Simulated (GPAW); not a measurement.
**Dielectric function and optical constants of SiC (Moissanite)**

Wanted: where SiC (Moissanite) starts to absorb, how strongly, and its refractive index.

Calculated with GPAW 26.7.0; DFT, LDA, plane-wave PAW (GPAW data sets), scalar-relativistic, RPA, optical limit.

This is a report of a sequence of runs, with most program output left out.

## (1) The starting structure

It takes space group P6_3mc (No. 186, hexagonal). The conventional cell has a = 3.076 Å, b = 3.076 Å, c = 5.048 Å, α = 90.00°, β = 90.00°, γ = 120.00°. Nearest to Si lie 4 C at 1.87 to 1.94 Å. Nearest to C lie 4 Si at 1.87 to 1.94 Å. Farther neighbours are not listed.

## (2) Ground state

The self-consistent density comes first; it also tells whether there is a gap, which decides the occupations and the need for a Drude term.

This step: DFT, LDA, plane-wave PAW (GPAW data sets), scalar-relativistic, ground state (GPAW 26.7.0).

gs.py reads:

```python
from ase import Atoms
from ase.dft.bandgap import bandgap
from gpaw import GPAW, PW, FermiDirac

atoms = Atoms(['Si', 'Si', 'C', 'C'],
              cell=[[3.076000000000, 0.000000000000, 0.000000000000],
                    [-1.538000000000, 2.663894142000, 0.000000000000],
                    [0.000000000000, 0.000000000000, 5.048000000000]],
              scaled_positions=[[0.666666666700, 0.333333333300, 0.500000000000],
                                [0.333333333300, 0.666666666700, 0.000000000000],
                                [0.666666666700, 0.333333333300, 0.885000000000],
                                [0.333333333300, 0.666666666700, 0.385000000000]],
              pbc=[True, True, True])
atoms.calc = GPAW(mode=PW(500), xc='LDA', kpts={'size': (9, 9, 5), 'gamma': True},
                  occupations=FermiDirac(0.05), maxiter=150, txt='gs.txt')
print('energy (eV)', atoms.get_potential_energy())
print('Fermi level (eV)', atoms.calc.get_fermi_level())
print('valence electrons', atoms.calc.get_number_of_electrons())
print('gap (eV)', bandgap(atoms.calc, output=None)[0])
print('direct gap (eV)', bandgap(atoms.calc, direct=True, output=None)[0])
atoms.calc.write('gs.gpw')
```

Started as:

```console
> OMP_NUM_THREADS=1 python gs.py
```

Elapsed: 9.1 s, on 1 thread of Arm Neoverse V2, shared host; peak memory 0.15 GiB.

This step gave:

* energy: -33.13 eV
* Fermi energy: 9.577 eV
* gap on the k-mesh: 2.208 eV
* direct gap on the mesh: 4.015 eV
* electrons: 16

There is a gap, 2.21 eV on this mesh (points off the mesh can give less), so no carriers' term is needed.

## (3) Bands for the response

The response needs many more empty bands than the density does.

This step: DFT, LDA, plane-wave PAW (GPAW data sets), scalar-relativistic, bands at fixed density (GPAW 26.7.0).

nscf.py reads:

```python
from ase.dft.bandgap import bandgap
from gpaw import GPAW, FermiDirac

calc = GPAW('gs.gpw').fixed_density(kpts={'size': (12, 12, 6), 'gamma': True}, nbands=46, convergence={'bands': 40},
                                    occupations=FermiDirac(0.001), txt='nscf.txt')
print('gap (eV)', bandgap(calc, output=None)[0])
print('direct gap (eV)', bandgap(calc, direct=True, output=None)[0])
print('top band over the Fermi level (eV)', min(calc.get_eigenvalues(kpt=k)[39] for k in range(len(calc.get_ibz_k_points()))) - calc.get_fermi_level())
calc.write('full.gpw', mode='all')
```

Started as:

```console
> OMP_NUM_THREADS=1 python nscf.py
```

It took 80 s on 1 thread; peak memory 0.24 GiB.

This step gave:

```
direct gap on the mesh : 3.979 eV
```

## (4) Dielectric function, RPA

Local fields let the induced charge screen the field inside the cell, which as a rule lowers ε, most along directions where the density is uneven.

This step: DFT, LDA, plane-wave PAW (GPAW data sets), scalar-relativistic, RPA, optical limit (GPAW 26.7.0).

df.py reads:

```python
from gpaw.response.df import DielectricFunction

df = DielectricFunction('full.gpw', frequencies={'type': 'nonlinear', 'domega0': 0.03, 'omega2': 8},
                        ecut=50,
                        eta=0.15,
                        nbands=40,
                        txt='df.txt')
for direction in ['x', 'z']:
    df.get_dielectric_function(xc='RPA', direction=direction, filename=f'df_{direction}.csv')
```

Started as:

```console
> OMP_NUM_THREADS=1 python df.py
```

The job ended after 8.3 s (1 thread; peak memory 0.23 GiB).

Numbers from this step:

```
electronic dielectric constant ε∞, mean over x, y and z (by symmetry where fewer were run) : 6.912
main peak of Im epsilon, first axis                                                        : 6.182 eV
```

Values under the direct gap are tails of Lorentzian lines. The Im ε by photon energy; read off at these points:

```
photon energy (eV)   E ∥ x   E ∥ z
              0.00       0       0
              0.50  0.0161  0.0202
              1.00  0.0333  0.0420
              1.50  0.0530  0.0676
              2.00  0.0771  0.0998
              2.50   0.108   0.144
              3.00   0.153   0.211
              3.50   0.223   0.329
              4.00   0.351   0.595
              4.50   0.723    1.82
              5.00    2.56    8.55
              5.50    5.11    10.6
              6.00    14.6    13.6
              6.18    16.2    16.5
              6.33    14.7    19.6
              6.50    13.7    16.0
              7.00    14.8    13.3
              7.21    15.4    14.9
              7.50    12.3    15.2
              8.00    11.2    9.63
              8.50    9.91    7.92
              9.00    9.45    7.85
              9.50    6.06    6.17
             10.00    5.66    4.94
             10.50    5.10    3.68
             11.00    4.22    3.32
             11.50    3.41    3.10
             12.00    2.98    3.11
             12.50    2.17    2.11
             13.00    2.15    2.29
             13.50    1.96    2.07
```

The Re ε by photon energy:

```
photon energy (eV)   E ∥ x   E ∥ z
               0.0    6.73    7.28
               0.5    6.75    7.32
               1.0    6.84    7.42
               1.5    6.98    7.60
               2.0    7.19    7.88
               2.5    7.50    8.28
               3.0    7.93    8.86
               3.5    8.54    9.73
               4.0    9.46    11.2
               4.5    11.0    14.2
               5.0    12.9    13.7
               5.5    15.8    14.0
               6.0    13.9    12.2
               6.5    7.21    2.07
               7.0    4.53    4.04
               7.5  -0.390  -0.830
               8.0  -0.265   -2.11
               8.5   -1.57   -2.45
               9.0   -2.49   -2.99
               9.5   -3.31   -4.23
              10.0   -3.38   -3.11
              10.5   -2.48   -2.87
              11.0   -3.31   -3.08
              11.5   -2.74   -1.87
              12.0   -2.67   -2.49
              12.5   -2.05   -2.11
              13.0   -1.94   -1.99
              13.5   -1.83   -2.02
```

Values under the direct gap are tails of Lorentzian lines. Table of Im ε, E ∥ x by photon energy; read off at these points:

```
photon energy (eV)  without local fields  with local fields
              0.00                     0                  0
              0.50                0.0177             0.0161
              1.00                0.0366             0.0333
              1.50                0.0582             0.0530
              2.00                0.0846             0.0771
              2.50                 0.119              0.108
              3.00                 0.168              0.153
              3.50                 0.245              0.223
              4.00                 0.387              0.351
              4.50                 0.789              0.723
              5.00                  2.75               2.56
              5.50                  5.85               5.11
              6.00                  16.4               14.6
              6.18                  17.8               16.2
              6.50                  14.9               13.7
              7.00                  16.6               14.8
              7.21                  17.0               15.4
              7.50                  13.2               12.3
              8.00                  12.5               11.2
              8.50                  10.9               9.91
              9.00                  9.89               9.45
              9.50                  6.44               6.06
             10.00                  5.62               5.66
             10.50                  5.24               5.10
             11.00                  4.21               4.22
             11.50                  3.41               3.41
             12.00                  2.85               2.98
             12.50                  2.09               2.17
             13.00                  1.97               2.15
             13.50                  1.72               1.96
```

The loss function −Im 1/ε at q → 0 has structure finer than the step of the table below, so its rows give means over 0.5 eV, whole bins alone (the curve runs from 0 to 14.0 eV). Peaks (eV: height): E ∥ x 13.86: 0.296; E ∥ z 11.48: 0.238, 12.75: 0.266.

Values under the direct gap are tails of Lorentzian lines. Table of loss function −Im 1/ε at q → 0 by energy loss; means over each step:

```
energy loss (eV)    E ∥ x    E ∥ z
             0.5   3.5e-4   3.8e-4
             1.0   7.1e-4   7.6e-4
             1.5  0.00109  0.00117
             2.0  0.00149  0.00161
             2.5  0.00193  0.00211
             3.0  0.00244  0.00270
             3.5  0.00306  0.00349
             4.0  0.00396  0.00483
             4.5  0.00622   0.0100
             5.0   0.0135   0.0295
             5.5   0.0190   0.0340
             6.0   0.0358   0.0407
             6.5   0.0559   0.0598
             7.0   0.0616   0.0699
             7.5   0.0804   0.0689
             8.0   0.0908   0.0954
             8.5   0.0985    0.111
             9.0   0.0998    0.112
             9.5    0.122    0.113
            10.0    0.136    0.139
            10.5    0.156    0.160
            11.0    0.150    0.172
            11.5    0.175    0.225
            12.0    0.185    0.200
            12.5    0.232    0.233
            13.0    0.256    0.257
            13.5    0.273    0.252
```

The reflectivity at normal incidence has structure finer than the step of the table below, so its rows give means over 0.5 eV, whole bins alone (the curve runs from 0 to 14.0 eV). Peaks (eV: height): E ∥ x 7.32: 48.3, 9.28: 53.6, 12.26: 54.4; E ∥ z 6.39: 49.7, 7.67: 53.6, 9.48: 53.9, 10.31: 53.8, 11.03: 53.2, 12.34: 52.7.

The reflectivity at normal incidence by photon energy; means over each step:

```
photon energy (eV)  E ∥ x (%)  E ∥ z (%)
               0.5       19.7       21.2
               1.0       20.0       21.4
               1.5       20.3       21.9
               2.0       20.9       22.5
               2.5       21.6       23.5
               3.0       22.7       24.7
               3.5       24.1       26.5
               4.0       26.0       29.2
               4.5       29.0       34.0
               5.0       32.6       36.9
               5.5       37.6       39.1
               6.0       43.7       42.8
               6.5       42.7       46.9
               7.0       44.8       43.5
               7.5       46.1       50.2
               8.0       44.3       48.2
               8.5       45.8       46.4
               9.0       48.5       47.6
               9.5       49.9       52.5
              10.0       48.9       50.4
              10.5       46.1       50.3
              11.0       51.1       51.2
              11.5       50.2       44.2
              12.0       51.8       48.2
              12.5       49.6       49.5
              13.0       47.2       46.6
              13.5       47.4       49.2
```

Optical constants at common wavelengths, from n + ik = √ε:

```
wavelength (nm)   n x    k x  R (%) x   1/α x   n z    k z  R (%) z   1/α z
           1550  2.61  0.005     19.8   24 µm  2.71  0.006     21.3   20 µm
            800  2.65  0.010     20.4  6.1 µm  2.76  0.013     21.9  5.0 µm
            532  2.72  0.018     21.3  2.4 µm  2.85  0.022     23.1  1.9 µm
            450  2.77  0.023     22.1  1.5 µm  2.92  0.030     24.0  1.2 µm
            308  3.09  0.059     26.1  419 nm  3.36  0.092     29.3  267 nm
            248  3.61  0.355     32.5   56 nm  3.87  1.106     37.9   18 nm
            193  3.39  2.054     42.3  7.5 nm  3.30  2.759     49.5  5.6 nm
```

Below the direct gap, k and the depth come from the tails of the Lorentzian lines, not from transitions.

Rows near the edge hang on the gap, which this functional as a rule makes too small, and phonon-assisted absorption is left out.

At 1064 nm the birefringence n(z) − n(x) is +0.111: the crystal is uniaxial positive at this level.

## (5) Results

```yaml
electronic_dielectric_constant_eps_infinity_mean_over_x_y_and_z_by_symmetry_where_fewer_were_run_rpa: 6.91
main_peak_of_im_epsilon_first_axis: 6.18 eV
```

In words: At this level (LDA, RPA) SiC has a mean ε∞ = 6.91 and n = 2.61 at 1550 nm (E ∥ x), and Im ε peaks at 6.2 eV (E ∥ x). On the mesh the gap is 2.21 eV and the least direct gap 3.98 eV, so on this mesh the band edges lie at different points. Local fields change the static value along x from 7.13 to 6.73 (-6 %). Distinct maxima of Im ε, read by a parabola through the highest points, lie at 6.18 eV (16) and 7.22 eV (15) for E ∥ x. The static values by axis are 6.73 (x), 7.28 (z). At 1064 nm the birefringence n(z) − n(x) is +0.111: the crystal is uniaxial positive at this level. Excitons and phonon-assisted transitions are missing; LDA gaps are as a rule too small, which pulls the onset down and ε∞ up. The sum runs over mesh points, so small or evenly spaced maxima can still be ripples of the mesh.

[Machine, clock and banner lines and Python warnings are left out of the logs.]

[Logs are printed without paths, hosts, clocks, repeated set-up lines and the standing remarks that a program may print on its own settings, such as how far it seeks lower states.]

[Hosts, paths, dates, database ids (printed as entryN), source tags and the programs' standing remarks are cut or masked in the printed files.]
